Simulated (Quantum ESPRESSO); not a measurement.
# Angle-resolved view of the (110) face of bcc W (10-atom slab), part 2 of 5

Wanted: the bands by layer, the work function or ionisation potential, and valence spectra of the (110) face of bcc W (10-atom slab). Spin–orbit coupling is left out of the bands unless a step names it.

From the literature, measured:
- Work function, clean W(110), literature thermionic value: 5.25 eV (thermionic emission (literature); single crystal used for calibration; Literature thermionic value used here to calibrate the spectrometer). Quoted in “Viable thermionic emission from graphene-covered metals”, 2012, arxiv:1204.5260.
- Band energy, binding energy below Fermi level of the Dirac-like surface resonance crossing at surface Gamma (kx = 0, ky = 0): 1.25 eV (spin-resolved time-of-flight momentum microscopy (ARPES); clean W(110) single-crystal surface; Surface resonance overlapping bulk bands, not a true gap state; crossing energy read from momentum-microscopy band sections.). “Spin texture of time-reversal symmetry invariant surface states on W(110)”, 2016, pmc:4942615.
- Relaxation, clean W(110), change of first interlayer spacing d12: -3.1 % (earlier experiment quoted in table; clean W(110) surface; quoted from earlier experiment; caption says percentage is of the bulk lattice constant, not explicitly of the interlayer spacing). Quoted in “Strain relaxation in small adsorbate islands: O on W(110)”, 2008, arxiv:0804.3953.

Quantum ESPRESSO 7.5; DFT, PBEsol, plane waves, ultrasoft GBRV pseudopotentials, scalar-relativistic.

So far: Starting point; Relaxation.

## 3. Self-consistent run

The self-consistent run comes first.

File scf.in:

```
&control
  calculation = 'scf'
  prefix = 'pes'
  outdir = './tmp'
  pseudo_dir = './pp'
  tprnfor = .true.
/
&system
  ibrav = 0
  nat = 10
  ntyp = 1
  ecutwfc = 40.0
  ecutrho = 200.0
  occupations = 'smearing'
  nbnd = 80
  smearing = 'fd'
  degauss = 0.00367
/
&electrons
  conv_thr = 6e-08
  mixing_beta = 0.3
  electron_maxstep = 120
  mixing_mode = 'local-TF'
/
ATOMIC_SPECIES
W 183.8400 w_pbesol_v1.2.uspp.F.UPF
CELL_PARAMETERS angstrom
 3.164999890 0.000000000 0.000000000
 1.582499940 2.237993580 0.000000000
 0.000000000 0.000000000 34.141936210
ATOMIC_POSITIONS crystal
W 0.000000000 0.000000000 0.793393370
W 0.500000000 0.000000000 0.730387630
W 0.000000000 0.000000000 0.664092760
W 0.500000000 0.000000000 0.598324520
W 0.000000000 0.000000000 0.532774840
W 0.500000000 0.000000000 0.467225160
W 0.000000000 0.000000000 0.401675480
W 0.500000000 0.000000000 0.335907240
W 0.000000000 0.000000000 0.269612370
W 0.500000000 0.000000000 0.206606630
K_POINTS automatic
16 16 1 0 0 0
```

On the command line:

```sh
$ OMP_NUM_THREADS=1 mpirun -n 4 pw.x -nk 4 -in scf.in > scf.out
```

The program printed:

```text
[banner, memory and clock lines left out]
Program PWSCF v.7.5 starts

          URL

     Message from routine setup:
     using ibrav=0 with symmetry is DISCOURAGED, use correct ibrav instead

     G-vector sticks info

     bravais-lattice index     =            0
     lattice parameter (alat)  =       5.9810  a.u.
     unit-cell volume          =    1631.9892 (a.u.)^3
     number of atoms/cell      =           10
     number of atomic types    =            1
     number of electrons       =       140.00
     number of Kohn-Sham states=           80
     kinetic-energy cutoff     =      40.0000  Ry
     charge density cutoff     =     200.0000  Ry
     scf convergence threshold =      6.0E-08
     mixing beta               =       0.3000
     number of iterations used =            8  local-TF  mixing
     Exchange-correlation= SLA  PW   PSX  PSC
                           (   1   4  10   8   0   0   0)

     celldm(1)=   5.980983  celldm(2)=   0.000000  celldm(3)=   0.000000
     celldm(4)=   0.000000  celldm(5)=   0.000000  celldm(6)=   0.000000

     crystal axes: (cart. coord. in units of alat)
               a(1) = (   1.000000   0.000000   0.000000 )
               a(2) = (   0.500000   0.707107   0.000000 )
               a(3) = (   0.000000   0.000000  10.787342 )

     reciprocal axes: (cart. coord. in units 2 pi/alat)
               b(1) = (  1.000000 -0.707107  0.000000 )
               b(2) = (  0.000000  1.414213  0.000000 )
               b(3) = (  0.000000  0.000000  0.092701 )

     PseudoPot. # 1 for W  read from file:
     ./pp/w_pbesol_v1.2.uspp.F.UPF
     Pseudo is Ultrasoft + core correction, Zval = 14.0
     Generated by new atomic code, or converted to UPF format
     Using radial grid of  923 points,  8 beta functions with:
                l(1) =   0
                l(2) =   0
                l(3) =   0
                l(4) =   1
                l(5) =   1
                l(6) =   2
                l(7) =   2
                l(8) =   3
     Q(r) pseudized with  6 coefficients,  rinner =    1.350   1.350   1.350
                                                       1.350   1.350   1.350
                                                       1.350

     atomic species   valence    mass     pseudopotential
     W                14.00   183.84000     W ( 1.00)

      8 Sym. Ops., with inversion, found ( 4 have fractional translation)

   Cartesian axes

     site n.     atom                  positions (alat units)
         1        W      tau(   1) = (   0.0000000   0.0000000   8.5586056  )
         2        W      tau(   2) = (   0.5000000   0.0000000   7.8789411  )
         3        W      tau(   3) = (   0.0000000   0.0000000   7.1637957  )
         4        W      tau(   4) = (   0.5000000   0.0000000   6.4543312  )
         5        W      tau(   5) = (   0.0000000   0.0000000   5.7472244  )
         6        W      tau(   6) = (   0.5000000   0.0000000   5.0401176  )
         7        W      tau(   7) = (   0.0000000   0.0000000   4.3330108  )
         8        W      tau(   8) = (   0.5000000   0.0000000   3.6235463  )
         9        W      tau(   9) = (   0.0000000   0.0000000   2.9084008  )
        10        W      tau(  10) = (   0.5000000   0.0000000   2.2287364  )

     number of k points=    73  Fermi-Dirac smearing, width (Ry)=  0.0037
                       cart. coord. in units 2pi/alat
        k(    1) = (   0.0000000   0.0000000   0.0000000), wk =   0.0078125
        k(    2) = (   0.0000000   0.0883883   0.0000000), wk =   0.0156250
        k(    3) = (   0.0000000   0.1767766   0.0000000), wk =   0.0156250
        k(    4) = (   0.0000000   0.2651650   0.0000000), wk =   0.0156250
        k(    5) = (   0.0000000   0.3535533   0.0000000), wk =   0.0156250
        k(    6) = (   0.0000000   0.4419416   0.0000000), wk =   0.0156250
        k(    7) = (   0.0000000   0.5303299   0.0000000), wk =   0.0156250
        k(    8) = (   0.0000000   0.6187182   0.0000000), wk =   0.0156250
        k(    9) = (   0.0000000  -0.7071066   0.0000000), wk =   0.0078125
        k(   10) = (   0.0625000  -0.0441942   0.0000000), wk =   0.0312500
        k(   11) = (   0.0625000   0.1325825   0.0000000), wk =   0.0312500
        k(   12) = (   0.0625000   0.2209708   0.0000000), wk =   0.0312500
        k(   13) = (   0.0625000   0.3093591   0.0000000), wk =   0.0312500
        k(   14) = (   0.0625000   0.3977474   0.0000000), wk =   0.0312500
        k(   15) = (   0.0625000   0.4861358   0.0000000), wk =   0.0312500
        k(   16) = (   0.0625000   0.5745241   0.0000000), wk =   0.0312500
[...]
k(   66) = (   0.4375000  -0.9280774   0.0000000), wk =   0.0312500
        k(   67) = (   0.4375000  -0.8396890   0.0000000), wk =   0.0312500
        k(   68) = (   0.4375000  -0.7513007   0.0000000), wk =   0.0312500
        k(   69) = (  -0.5000000   0.3535533   0.0000000), wk =   0.0156250
        k(   70) = (  -0.5000000   0.4419416   0.0000000), wk =   0.0312500
        k(   71) = (  -0.5000000   0.5303299   0.0000000), wk =   0.0312500
        k(   72) = (  -0.5000000   0.6187182   0.0000000), wk =   0.0312500
        k(   73) = (  -0.5000000   0.7071066   0.0000000), wk =   0.0156250

     Dense  grid:    77941 G-vectors     FFT dimensions: (  30,  24, 300)

     Smooth grid:    55707 G-vectors     FFT dimensions: (  30,  24, 270)

     Initial potential from superposition of free atoms

     starting charge     138.9969, renormalised to     140.0000

     negative rho (up, down):  6.133E-01 0.000E+00
     Starting wfcs are  130 randomized atomic wfcs

     per-process dynamical memory:   245.9 Mb

     Self-consistent Calculation

     iteration #  1     ecut=    40.00 Ry     beta= 0.30
     Davidson diagonalization with overlap
     ethr =  1.00E-02,  avg # of iterations =  2.0

     negative rho (up, down):  6.123E-01 0.000E+00

     total energy              =   -1590.33663199 Ry
     estimated scf accuracy    <       2.00855977 Ry

     iteration #  2     ecut=    40.00 Ry     beta= 0.30
     Davidson diagonalization with overlap
     ethr =  1.43E-03,  avg # of iterations =  1.0

     negative rho (up, down):  6.141E-01 0.000E+00

     total energy              =   -1590.13983017 Ry
     estimated scf accuracy    <       1.04837849 Ry

     iteration #  3     ecut=    40.00 Ry     beta= 0.30
     Davidson diagonalization with overlap
     ethr =  7.49E-04,  avg # of iterations =  1.7

     negative rho (up, down):  6.228E-01 0.000E+00

     total energy              =   -1590.17391807 Ry
[...]
-24.7046 -24.7036 -24.6524 -24.6522 -24.6490 -24.6485 -24.6401 -24.6399
   -24.6362 -24.6359 -24.6256 -24.6218 -24.5266 -24.5266 -24.3904 -24.3904
     3.5572   3.8630   4.3498   4.9899   5.7039   6.3348   6.7291   6.8265
     6.9306   6.9366   9.5685   9.6724   9.8467  10.1118  10.4625  10.8484
    11.2278  11.2462  11.3749  11.4569  11.5451  11.6288  11.7374  11.8115
    11.8314  11.9379  11.9380  11.9698  12.0625  12.2517  12.6943  12.8695
    13.3637  13.5517  13.8108  14.2697  14.6570  14.7001  14.8187  14.9156

          k = 0.0000 0.0884 0.0000 (  6927 PWs)   bands (ev):

   -61.0673 -61.0584 -61.0369 -61.0208 -60.9986 -60.9767 -60.9620 -60.9423
   -60.8344 -60.8344 -25.8799 -25.8121 -25.7102 -25.5690 -25.3807 -25.1760
   -25.0553 -25.0303 -24.9889 -24.9785 -24.9372 -24.8635 -24.8124 -24.7867
   -24.7217 -24.7125 -24.6936 -24.6934 -24.6789 -24.6788 -24.6784 -24.6778
   -24.6647 -24.6647 -24.6642 -24.6484 -24.5434 -24.5434 -24.4327 -24.4327
     3.7460   4.0493   4.5323   5.1679   5.8783   6.5096   6.9057   6.9964
[...]
k = 0.0000 0.1768 0.0000 (  6925 PWs)   bands (ev):

[...]
k = 0.0000 0.2652 0.0000 (  6893 PWs)   bands (ev):

[...]
k = 0.0000 0.3536 0.0000 (  6899 PWs)   bands (ev):

[...]
k = 0.0000 0.4419 0.0000 (  6920 PWs)   bands (ev):

[...]
k = 0.0000 0.5303 0.0000 (  6954 PWs)   bands (ev):

[...]
k = 0.0000 0.6187 0.0000 (  6966 PWs)   bands (ev):

[...]
k = 0.0000-0.7071 0.0000 (  6966 PWs)   bands (ev):

[...]
k = 0.0625-0.0442 0.0000 (  6924 PWs)   bands (ev):

[...]
k = 0.0625 0.1326 0.0000 (  6939 PWs)   bands (ev):

[...]
k = 0.0625 0.2210 0.0000 (  6906 PWs)   bands (ev):

[...]
k = 0.0625 0.3094 0.0000 (  6891 PWs)   bands (ev):

[...]
k = 0.0625 0.3977 0.0000 (  6899 PWs)   bands (ev):

[...]
k = 0.0625 0.4861 0.0000 (  6960 PWs)   bands (ev):

[...]
k = 0.0625 0.5745 0.0000 (  6980 PWs)   bands (ev):

[...]
k = 0.0625-0.7513 0.0000 (  7000 PWs)   bands (ev):

[...]
k = 0.1250-0.0884 0.0000 (  6945 PWs)   bands (ev):

[...]
k = 0.1250 0.0000 0.0000 (  6930 PWs)   bands (ev):

[...]
k = 0.1250 0.1768 0.0000 (  6943 PWs)   bands (ev):

[...]
k = 0.1250-0.7955 0.0000 (  7004 PWs)   bands (ev):

[...]
k = 0.1250-0.7071 0.0000 (  7014 PWs)   bands (ev):

[...]
k = 0.1875-0.1326 0.0000 (  6962 PWs)   bands (ev):

[...]
k = 0.1875-0.0442 0.0000 (  6978 PWs)   bands (ev):

[...]
k = 0.1875-0.8397 0.0000 (  6986 PWs)   bands (ev):

[...]
k = 0.1875-0.7513 0.0000 (  7004 PWs)   bands (ev):

[...]
k = 0.2500-0.1768 0.0000 (  6977 PWs)   bands (ev):

[...]
k = 0.2500-0.0884 0.0000 (  6992 PWs)   bands (ev):

[...]
k = 0.2500 0.0000 0.0000 (  7012 PWs)   bands (ev):

[...]
k = 0.2500 0.2652 0.0000 (  6977 PWs)   bands (ev):

[...]
k = 0.2500 0.3536 0.0000 (  6965 PWs)   bands (ev):

[...]
k = 0.2500 0.4419 0.0000 (  6949 PWs)   bands (ev):

[...]
k = 0.2500-0.8839 0.0000 (  6961 PWs)   bands (ev):

[...]
k = 0.2500-0.7955 0.0000 (  6996 PWs)   bands (ev):

[...]
k = 0.2500-0.7071 0.0000 (  6984 PWs)   bands (ev):

[...]
k = 0.3125-0.2210 0.0000 (  7000 PWs)   bands (ev):

[...]
k = 0.3125 0.3094 0.0000 (  6991 PWs)   bands (ev):

[...]
k = 0.3125 0.3977 0.0000 (  6979 PWs)   bands (ev):

[...]
k = 0.3750 0.0000 0.0000 (  6992 PWs)   bands (ev):

[...]
k = 0.3750 0.3536 0.0000 (  6978 PWs)   bands (ev):

[...]
k = 0.4375-0.3094 0.0000 (  7004 PWs)   bands (ev):

[...]
k = 0.4375-0.2210 0.0000 (  7018 PWs)   bands (ev):

[...]
k = 0.4375-0.1326 0.0000 (  6997 PWs)   bands (ev):

[...]
k = 0.4375-0.0442 0.0000 (  7001 PWs)   bands (ev):

[...]
k = 0.4375-1.0165 0.0000 (  6989 PWs)   bands (ev):

[...]
k = 0.4375-0.9281 0.0000 (  6966 PWs)   bands (ev):

[...]
k = 0.4375-0.8397 0.0000 (  6995 PWs)   bands (ev):

[...]
k = 0.4375-0.7513 0.0000 (  6986 PWs)   bands (ev):

[...]
k =-0.5000 0.3536 0.0000 (  6964 PWs)   bands (ev):

[...]
k =-0.5000 0.4419 0.0000 (  7002 PWs)   bands (ev):

[...]
k =-0.5000 0.5303 0.0000 (  6988 PWs)   bands (ev):

[...]
k =-0.5000 0.6187 0.0000 (  7003 PWs)   bands (ev):

[...]
k =-0.5000 0.7071 0.0000 (  7012 PWs)   bands (ev):

[...]
-25.4576 -25.4188 -25.3322 -25.2775 -25.2677 -25.2423 -25.2416 -25.2154
   -25.1776 -25.1401 -25.1365 -25.1103 -25.0868 -25.0802 -24.9794 -24.9673
   -24.9143 -24.9142 -24.8696 -24.8504 -24.8028 -24.7871 -24.7357 -24.7317
     7.8961   7.9292   7.9986   8.1335   8.3529   8.6380   8.9811   9.3646
     9.7761   9.8428   9.8618   9.8822   9.9487   9.9745  10.0484  10.1073
    10.1190  10.1618  10.2306  10.4611  10.6689  10.7965  10.9152  11.0972
    11.3277  11.4422  11.5449  11.8665  12.2270  12.2461  12.3120  12.8135
    13.2801  13.8611  14.4455  14.4945  14.7881  15.1091  15.4743  15.6350

     the Fermi energy is    13.1110 ev

!    total energy              =   -1590.17786076 Ry
     estimated scf accuracy    <       0.00000004 Ry
     smearing contrib. (-TS)   =      -0.00364623 Ry
     internal energy E=F+TS    =   -1590.17421453 Ry

     The total energy is F=E-TS. E is the sum of the following terms:
     one-electron contribution =  -12768.46214631 Ry
     hartree contribution      =    6420.46853125 Ry
     xc contribution           =    -409.98308340 Ry
     ewald contribution        =    5167.80248393 Ry

     convergence has been achieved in  17 iterations

     negative rho (up, down):  6.377E-01 0.000E+00

     Forces acting on atoms (cartesian axes, Ry/au):

     atom    1 type  1   force =     0.00000000    0.00000000   -0.00410878
     atom    2 type  1   force =     0.00000000    0.00000000   -0.00735779
     atom    3 type  1   force =     0.00000000    0.00000000    0.00277071
     atom    4 type  1   force =     0.00000000    0.00000000    0.00390284
     atom    5 type  1   force =     0.00000000    0.00000000   -0.00217693
     atom    6 type  1   force =     0.00000000    0.00000000    0.00217693
     atom    7 type  1   force =     0.00000000   -0.00000000   -0.00390284
     atom    8 type  1   force =     0.00000000   -0.00000000   -0.00277071
     atom    9 type  1   force =     0.00000000   -0.00000000    0.00735779
     atom   10 type  1   force =     0.00000000    0.00000000    0.00410878

     Total force =     0.014048     Total SCF correction =     0.001488
     SCF correction compared to forces is large: reduce conv_thr to get better values

     XML data file, charge density, pseudopotentials, collected wavefunctions

                                        0.00s GPU  (    1486 calls)
```

Run time: 7.4 min. Hardware: 4 MPI ranks of Arm Neoverse V2, shared host; 30 min of CPU time.

This step gave:

```yaml
free_energy: -21635.4720 eV
fermi_energy: 13.11 eV
```

## 4. Planar potential and vacuum level

pp.x writes the bare plus Hartree potential and average.x takes its planar mean, whose flat part in the vacuum is the vacuum level.

File pp.in:

```
&inputpp
  prefix = 'pes'
  outdir = './tmp'
  filplot = 'v.dat'
  plot_num = 11
/
```

File average.in:

```
1
v.dat
1.0
400
3
3.779
```

On the command line:

```sh
$ OMP_NUM_THREADS=1 pp.x -in pp.in > pp.out
$ OMP_NUM_THREADS=1 average.x < average.in > average.out
```

The program printed:

```text
[banner, memory and clock lines left out]
Program POST-PROC v.7.5 starts

          URL

     ./tmp/pes.save/

     IMPORTANT: XC functional enforced from input :
     Exchange-correlation= PBESOL
                           (   1   4  10   8   0   0   0)
     Any further DFT definition will be discarded
     Please, verify this is what you really want

     G-vector sticks info

     negative rho (up, down):  6.377E-01 0.000E+00

     Calling punch_plot, plot_num =  11
     Writing data to file  v.dat
     Message from routine chdens:
     namelist plot not found or invalid, exiting
```

It took 1.9 s on 1 MPI rank.

Numbers from this step:

```
work function, upper face : 4.905 eV
work function, lower face : 4.905 eV
```

The planar mean, electrostatic potential oscillates, so the rows of the table below give means over windows of 2.22 Å about each position, cut where the curve ends. Its maxima inside the range that stand out by 2 % of the span (Å: eV): 8.1: -3.46, 10.3: -2.47, 12.6: -2.62, 14.9: -2.67, 17.1: -2.64, 19.3: -2.67, 21.5: -2.62, 23.8: -2.47, 26.0: -3.46. Its minima: 7.1: -15.1, 9.2: -15.6, 11.4: -15.5, 13.7: -15.5, 16.0: -15.5, 18.2: -15.5, 20.4: -15.5, 22.7: -15.5, 24.9: -15.6, 27.1: -15.1.

From the Fermi level. Table of planar mean, electrostatic potential by z; means over each step:

```tsv
z (Å)	planar mean, electrostatic potential (eV)
1.11	4.91
3.33	4.88
5.55	0.548
7.77	-9.84
9.99	-9.34
12.21	-9.39
14.43	-9.46
16.65	-9.44
18.87	-9.46
21.09	-9.41
23.31	-9.34
25.53	-9.96
27.75	-6.45
29.97	4.73
32.19	4.90
```

(Part 2 of 5 ends here.)

[Logs are printed without paths, hosts, clocks, repeated set-up lines and the standing remarks that a program may print on its own settings, such as how far it seeks lower states.]

[Hosts, paths, dates, database ids (printed as entryN), source tags and the programs' standing remarks are cut or masked in the printed files.]

[Maps of the electrostatic potential energy from the unnamed code leave out the sawtooth potential of an applied field or a dipole correction, so their vacuum need not be flat; work functions include it.]
